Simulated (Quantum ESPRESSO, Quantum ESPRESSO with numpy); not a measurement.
# What limits the mobility in BeS

Wanted: Fröhlich constants, polaron energies and a first estimate of mobilities in BeS.

Program: Quantum ESPRESSO 7.5. Level of theory: DFT PBEsol, scalar-relativistic, plane waves, PseudoDojo norm-conserving pseudopotentials. Results are calculated unless marked as measured.

The database entry behind the starting cell differs from later determinations by our own check (0.1 to 0.3 % short, probably kX units), so it need not match the best structure at ambient conditions.

## (1) Starting point

Symmetry: F-43m, No. 216, cubic system. Conventional cell: a = 4.850 Å, b = 4.850 Å, c = 4.850 Å, α = 90.00°, β = 90.00°, γ = 90.00°. Nearest to Be lie 4 S at 2.10 Å. S has 4 Be at 2.10 Å nearest. Farther neighbours and most contacts between anions are not listed.

## (2) Ground state

The self-consistent density of the unstrained cell, on which its band runs build.

Contents of scf.in:

```
 &control
    calculation='scf',
    prefix='x',
    outdir='./tmp',
    pseudo_dir='./pseudo',
    tprnfor=.true.,
    tstress=.true.,
 /
 &system
    ibrav=0,
    nat=2,
    ntyp=2,
    ecutwfc=88.0,
    occupations='fixed',
    nbnd=7,
 /
 &electrons
    conv_thr=1.0d-12,
    mixing_beta=0.7,
    electron_maxstep=100,
 /
ATOMIC_SPECIES
 Be      9.0122  Be.upf
 S      32.0600  S.upf
CELL_PARAMETERS angstrom
     0.000000000    2.425000000    2.425000000
     2.425000000    0.000000000    2.425000000
     2.425000000    2.425000000    0.000000000
ATOMIC_POSITIONS crystal
 Be     0.000000000   0.000000000   0.000000000
 S      0.750000000   0.750000000   0.750000000
K_POINTS automatic
 8 8 8 0 0 0
```

Command:

```
> OMP_NUM_THREADS=1 mpirun -n 4 pw.x -nk 4 -in scf.in > scf.out
```

Log:

```text
Program PWSCF v.7.5

     This program is part of the open-source Quantum ESPRESSO suite
     for quantum simulation of materials; please cite
         "P. Giannozzi et al., J. Phys.:Condens. Matter 21 395502 (2009);
         "P. Giannozzi et al., J. Phys.:Condens. Matter 29 465901 (2017);
         "P. Giannozzi et al., J. Chem. Phys. 152 154105 (2020);
     in publications or presentations arising from this work. More details at

     Message from routine setup:
[...]
Total force =     0.000000     Total SCF correction =     0.000000

     Computing stress (Cartesian axis) and pressure

          total   stress  (Ry/bohr**3)                   (kbar)     P=       -6.21
  -0.00004221  -0.00000000  -0.00000000           -6.21       -0.00       -0.00
  -0.00000000  -0.00004221  -0.00000000           -0.00       -6.21       -0.00
  -0.00000000  -0.00000000  -0.00004221           -0.00       -0.00       -6.21

     Writing all to output data dir ./tmp/x.save/ :
     XML data file, charge density, pseudopotentials, collected wavefunctions

   JOB DONE.
[key lines of the parts left out:]
!    total energy              =     -49.96154785 Ry
convergence has been achieved in  10 iterations
```

The job ended after 3.9 s (4 MPI ranks of Intel Xeon Platinum 8488C (Sapphire Rapids), shared host; peak memory 0.08 GiB).

This step gave:

- free energy: -679.7615 eV
- energy per atom: -339.8807 eV
- volume per atom: 14.26 Å³
- pressure: -0.621 GPa
- gap on the ground-state mesh: 2.930 eV

At this level the gap is 2.93 eV on the k-mesh of the self-consistent run, which can miss the band edges.

## (3) Curvature at the band edges

Central differences along 13 directions give the curvature at each extremum. Two step lengths are used, which the caption names.

Contents of bands.in:

```
 &control
  verbosity = 'high'
    calculation='bands',
    prefix='x',
    outdir='./tmp',
    pseudo_dir='./pseudo',
 /
 &system
  nbnd = 13
    ibrav=0,
    nat=2,
    ntyp=2,
    ecutwfc=88.0,
    occupations='fixed',
 /
 &electrons
  diago_full_acc = .true.
  diago_thr_init = 1.0d-9
    conv_thr=1.0d-12,
    mixing_beta=0.7,
    electron_maxstep=100,
 /
ATOMIC_SPECIES
 Be      9.0122  Be.upf
 S      32.0600  S.upf
CELL_PARAMETERS angstrom
     0.000000000    2.425000000    2.425000000
     2.425000000    0.000000000    2.425000000
     2.425000000    2.425000000    0.000000000
ATOMIC_POSITIONS crystal
 Be     0.000000000   0.000000000   0.000000000
 S      0.750000000   0.750000000   0.750000000
K_POINTS crystal
 106
   0.000000000 -0.500000000 -0.500000000 1
   0.000000000 -0.484561971 -0.484561971 1
   0.015438029 -0.500000000 -0.484561971 1
   0.015438029 -0.484561971 -0.500000000 1
   0.010916335 -0.489083665 -0.478167329 1
  -0.010916335 -0.489083665 -0.500000000 1
   0.010916335 -0.478167329 -0.489083665 1
  -0.010916335 -0.500000000 -0.489083665 1
      [... 98 more points cut here ...]
```

Command:

```
> OMP_NUM_THREADS=1 mpirun -n 4 pw.x -nk 4 -in bands.in > bands.out
```

Log:

```text
[banner, memory and clock lines left out]
Program PWSCF v.7.5

     Atomic positions and unit cell read from directory:
     ./tmp/x.save/

     Message from routine setup:
     using ibrav=0 with symmetry is DISCOURAGED, use correct ibrav instead

     G-vector sticks info

     bravais-lattice index     =            0
     lattice parameter (alat)  =       6.4808  a.u.
     unit-cell volume          =     192.4695 (a.u.)^3
     number of atoms/cell      =            2
     number of atomic types    =            2
     number of electrons       =        10.00
[...]
k =-0.7071 0.0218-0.0000 (  2698 PWs)   bands (ev):

   -92.5806  -6.0366   0.4393   2.8195   2.8200   8.4481  10.3103  18.1672
    18.1694  20.8428  21.3771  22.0573  22.1402

          k =-0.7071 0.0000 0.0218 (  2698 PWs)   bands (ev):

   -92.5806  -6.0366   0.4393   2.8195   2.8200   8.4481  10.3103  18.1672
    18.1694  20.8428  21.3771  22.0573  22.1402

     [... levels at further points cut ...]
          k = 0.0095-0.0095-0.0095 (  2718 PWs)   bands (ev):

   -92.5806  -8.2125   5.4787   5.4937   5.4937  11.0775  11.0961  11.0961
    11.2345  18.0828  18.0828  20.2185  21.8519

     XML data file, pseudopotentials, collected wavefunctions
```

Run time: 9.9 s. Hardware: 4 MPI ranks; peak memory 0.08 GiB; 39 s of CPU time.

This step gave:

- gap: 2.930 eV
- least direct gap at the extrema: 5.595 eV

Principal masses from central differences at 0.008 and 0.03 1/Å; none where several bands meet, where no mass tensor could be fitted or where the gap at the point is too small for a parabola; 0.04 and 0.08 1/Å away from Γ, extrapolated to zero step, since the plane-wave count jumps with k. Band extrema:

| band | point | k1 | k2 | k3 | valleys in the zone | degeneracy | E - E_VBM (eV) | direct gap there (eV) | m1 (m_e) | m2 (m_e) | m3 (m_e) | DOS mass of one valley (m_e) | conductivity mass (m_e) | non-parabolicity (1/eV) |
| --- | --- | --- | --- | --- | --- | --- | --- | --- | --- | --- | --- | --- | --- | --- |
| conduction | X | 0 | 0.5 | 0.5 | 3 | 1 | 2.93 | 5.598 | 0.281 | 0.281 | 0.799 | 0.398 | 0.359 | - |
| valence | Γ | 0 | 0 | 0 | 1 | 3 | 0 | 5.595 | - | - | - | - | - | - |

The refined gap is 2.930 eV, within a few meV of the value on the ground-state mesh. The valence top is threefold here, which spin–orbit coupling would split.

## (4) Deformation potentials

Levels of different cells share no zero. Differences between bands need none; single edges are taken against the potential at the nuclei and a deep semicore band.

This step: DFT PBEsol, scalar-relativistic, plane waves, PseudoDojo norm-conserving pseudopotentials (Quantum ESPRESSO with numpy post-processing).

Numbers from this step:

- bulk modulus: 95.2 GPa
- conduction volume potential: 5.142 eV, from the deepest semicore band
- valence volume potential: 2.91 eV, from the deepest semicore band
- C11: 158 GPa
- C12: 63.6 GPa
- C44: 82.1 GPa
- shear deformation potential b: -1.781 eV (Bir-Pikus, valence band at Γ)
- shear deformation potential d: -4.468 eV (Bir-Pikus, valence band at Γ)
- Ξu of the X valleys: 7.75 eV, Herring-Vogt Xi_u of that conduction valley
- effective acoustic potentials: 7.32, 6.66 eV, electrons and holes, as the scattering model takes them: the volume part, with a shear part where a uniaxial potential or b and d were obtained; below cubic symmetry the r.m.s. over the strain directions that were run, each counted once
- volume deformation potential of the gap: 2.232 eV, dE_gap/dlnV
- pressure coefficient of the gap: -23.4 meV/GPa

Central differences at +-0.01; hydro per unit volume strain; trig: xy = yz = xz; mean over a degenerate set; potential at the nuclei: smooth potential under a Gaussian of 0.2 Å, mean over atoms; neither reference gives absolute potentials. Deformation, by row:

| strain | band | point | kx (Å⁻¹) | ky (Å⁻¹) | kz (Å⁻¹) | dE/d(strain), from the electrostatic potential at the nuclei (eV) | the same from the deepest semicore band (eV) | lowest branch less the mean (eV) | highest branch less the mean (eV) |
| --- | --- | --- | --- | --- | --- | --- | --- | --- | --- |
| hydro | conduction | X | -1.296 | 0 | 0 | 3.24 | 5.142 | - | - |
| hydro | valence | Γ | 0 | 0 | 0 | 1.008 | 2.91 | 0 | 0 |
| zz | conduction | X | -1.296 | 0 | 0 | 0.658 | 2.56 | - | - |
| zz | conduction | X | 0 | 0 | -1.296 | 8.408 | 10.31 | - | - |
| zz | valence | Γ | 0 | 0 | 0 | 1.011 | 2.913 | -3.563 | 1.781 |
| trig | conduction | X | -1.296 | 0 | 0 | 0.05 | 0.04 | - | - |
| trig | valence | Γ | 0 | 0 | 0 | -0.003 | -0.013 | -15.48 | 7.738 |

One per cent more volume, by uniform scaling, moves the gap of 2.93 eV by +22 meV.

## (5) Linear response at Γ

Polar scattering is set by the two dielectric constants and the longitudinal optical modes, which linear response at the zone centre gives.

This step: DFT PBEsol, scalar-relativistic, plane waves, PseudoDojo norm-conserving pseudopotentials (Quantum ESPRESSO 7.5).

Contents of ph.in:

```
phonons
 &inputph
    prefix='x',
    outdir='./tmp',
    fildyn='g.dyn',
    tr2_ph=1.0d-16,
    epsil=.true.,
 /
0.000000000 0.000000000 0.000000000
```

scf.in is that of step 2.

Command:

```
> OMP_NUM_THREADS=1 mpirun -n 4 ph.x -nk 4 -in ph.in > ph.out
```

Log:

```text
[banner, memory and clock lines left out]
Program PHONON v.7.5

     ./tmp/x.save/

     IMPORTANT: XC functional enforced from input :
     Exchange-correlation= PBESOL
                           (   1   4  10   8   0   0   0)
     Any further DFT definition will be discarded
     Please, verify this is what you really want

     G-vector sticks info

     Reading collected, re-writing distributed wavefunctions in ./tmp/

     Number and degeneracy of irreps per q-point
       N         xq(1)         xq(2)         xq(3)   N irreps
[...]
freq (    1) =      -0.701852 [THz] =     -23.411275 [cm-1]
     freq (    2) =      -0.701852 [THz] =     -23.411275 [cm-1]
     freq (    3) =      -0.701852 [THz] =     -23.411275 [cm-1]
     freq (    4) =      17.091731 [THz] =     570.118792 [cm-1]
     freq (    5) =      17.091731 [THz] =     570.118792 [cm-1]
     freq (    6) =      17.091731 [THz] =     570.118792 [cm-1]
 **************************************************************************

     Mode symmetry, T_d (-43m)  point group:

     freq (   1-   3) =        -23.4  [cm-1]   --> T_2  G_15 P_4   I+R
     freq (   4-   6) =        570.1  [cm-1]   --> T_2  G_15 P_4   I+R
```

The job ended after 34 s (4 MPI ranks; peak memory 0.27 GiB).

This step gave:

```yaml
gamma_frequencies: -23.41, -23.41, -23.41, 570.1, 570.1, 570.1 cm⁻¹ (negative: imaginary), no sum rule, no LO-TO term
gamma_symmetry: T_2 G_15 P_4 I+R, T_2 G_15 P_4 I+R, T_2 G_15 P_4 I+R, T_2 G_15 P_4 I+R, T_2 G_15 P_4 I+R, T_2 G_15 P_4 I+R
```

ε∞:

```
5.40 0.00 0.00
0.00 5.40 0.00
0.00 0.00 5.40
```

Born charge (rows field, columns displacement), before the sum rule (e), principal values of the symmetric part by kind of site:

| atom | atoms with these values | low | middle | high | mean |
| --- | --- | --- | --- | --- | --- |
| Be1 | 1 | 1.59 | 1.59 | 1.59 | 1.59 |
| S2 | 1 | -1.60 | -1.60 | -1.60 | -1.60 |

In full for S2:

```
-1.60  0.00  0.00
 0.00 -1.60  0.00
 0.00  0.00 -1.60
```

Normalised displacements of the dynamical-matrix file; no sum rule. Modes at Γ, with each element's share of the kinetic energy (negative means imaginary):

| mode | frequency (cm⁻¹) | symmetry | Be % | S % |
| --- | --- | --- | --- | --- |
| 1 | -23.4 | T_2 G_15 P_4 I+R | 22 | 78 |
| 2 | -23.4 | T_2 G_15 P_4 I+R | 22 | 78 |
| 3 | -23.4 | T_2 G_15 P_4 I+R | 22 | 78 |
| 4 | 570.1 | T_2 G_15 P_4 I+R | 78 | 22 |
| 5 | 570.1 | T_2 G_15 P_4 I+R | 78 | 22 |
| 6 | 570.1 | T_2 G_15 P_4 I+R | 78 | 22 |

Displacements in mode 2 (-23.4 cm⁻¹), the largest set to 1:
```
Be1  0.26 -0.09  1.00
S2   0.26 -0.09  0.99
```

Displacements in mode 4 (570.1 cm⁻¹), the largest set to 1:
```
Be1  0.29  0.29  1.00
S2  -0.08 -0.08 -0.28
```

The three lowest modes stand at up to 23 cm⁻¹ in size, where pure translations would give zero.

## (6) Modes, infrared intensities and the static constant

The dynamical matrix is diagonalised with the sum rule, and the modes' dipoles give the ionic part of the static constant.

Contents of dynmat.in:

```
 &input
    fildyn='g.dyn',
    asr='simple',
    fileig='dynmat.eig',
    lperm=.true.,
 /
```

Command:

```
> dynmat.x -in dynmat.in > dynmat.out
```

Log:

```text
[banner, memory and clock lines left out]
Program DYNMAT v.7.5

     Reading Dynamical Matrix from file g.dyn
     ...Force constants read
     ...epsilon and Z* read
     A direction for q was not specified:TO-LO splitting will be absent

     Polarizability (A^3 units)
     multiply by 0.405224 for Clausius-Mossotti correction
         9.993895    0.000000   -0.000000
         0.000000    9.993895    0.000000
         0.000000    0.000000    9.993895

     IR activities are in (D/A)^2/amu units

# mode   [cm-1]    [THz]      IR
    1     -0.00   -0.0000    0.0000
    2     -0.00   -0.0000    0.0000
    3     -0.00   -0.0000    0.0000
    4    571.81   17.1425    8.3695
    5    571.81   17.1425    8.3695
    6    571.81   17.1425    8.3695

Electronic dielectric permittivity tensor (relative, adimensional)
[...]
... with zone-center polar mode contributions
[...]
0.000000    7.317480    0.000000
         0.000000    0.000000    7.317480
```

It took 0.61 s on 1 thread; peak memory 0.27 GiB.

This step gave:

```
frequencies : 0, 0, 0, 571.8, 571.8, 571.8 cm⁻¹
```

Unit eigenvectors of the mass-weighted matrix after the sum rule; no LO-TO term. The modes at Γ (shares of kinetic energy by element, %):

| mode | frequency (cm⁻¹) | symmetry | Be % | S % |
| --- | --- | --- | --- | --- |
| 1 | 0.0 | T_2 G_15 P_4 I+R | 22 | 78 |
| 2 | 0.0 | T_2 G_15 P_4 I+R | 22 | 78 |
| 3 | 0.0 | T_2 G_15 P_4 I+R | 22 | 78 |
| 4 | 571.8 | T_2 G_15 P_4 I+R | 78 | 22 |
| 5 | 571.8 | T_2 G_15 P_4 I+R | 78 | 22 |
| 6 | 571.8 | T_2 G_15 P_4 I+R | 78 | 22 |

Displacements in mode 6 (571.8 cm⁻¹), the largest set to 1:
```
Be1  0.00  1.00  0.00
S2   0.00 -0.28  0.00
```

Each mode apart, no LO-TO term. Infrared lines, with heights relative to the strongest:

| position (cm⁻¹) | lines merged | label | IR intensity, relative |
| --- | --- | --- | --- |
| 572 | 3 | T_2 G_15 P_4 I+R | 100 |

ε₀ (ions relaxed, fixed cell):

```
7.32 0.00 0.00
0.00 7.32 0.00
0.00 0.00 7.32
```

The highest mode in this list at Γ, 571.8 cm⁻¹, is mostly motion of Be (78 % of the kinetic energy). The infrared spectrum is led by the line at 572 cm⁻¹ (T_2 G_15 P_4 I+R).

## (7) Zone-centre modes with the field of longitudinal waves

Contents of dynmat.in:

```
 &input
    fildyn='g.dyn',
    asr='simple',
    fileig='dynmat.eig',
    q(1)=1.0,
    q(2)=0.0,
    q(3)=0.0,
 /
```

Command:

```
> dynmat.x -in dynmat.in > dynmat.out
```

Log:

```text
[banner, memory and clock lines left out]
Program DYNMAT v.7.5

     Reading Dynamical Matrix from file g.dyn
     ...Force constants read
     ...epsilon and Z* read

     Polarizability (A^3 units)
     multiply by 0.405224 for Clausius-Mossotti correction
         9.993895    0.000000   -0.000000
         0.000000    9.993895    0.000000
         0.000000    0.000000    9.993895

     IR activities are in (D/A)^2/amu units

# mode   [cm-1]    [THz]      IR
    1     -0.00   -0.0000    0.0000
    2      0.00    0.0000    0.0000
    3      0.00    0.0000    0.0000
    4    571.81   17.1425    8.3695
    5    571.81   17.1425    8.3695
    6    665.43   19.9492    8.3695
```

Wall time 0.6 s (1 thread); peak memory 0.27 GiB.

Numbers from this step:

```
frequencies : 0, 0, 0, 571.8, 571.8, 665.4 cm⁻¹
```

(Part 1 of 2 ends here.)

[Launcher and loader lines and one remark on files are left out of these logs.]

[Logs are printed without paths, hosts, clocks, repeated set-up lines and the standing remarks that a program may print on its own settings, such as how far it seeks lower states.]

[Hosts, paths, dates, database ids (printed as entryN), source tags and the programs' standing remarks are cut or masked in the printed files.]
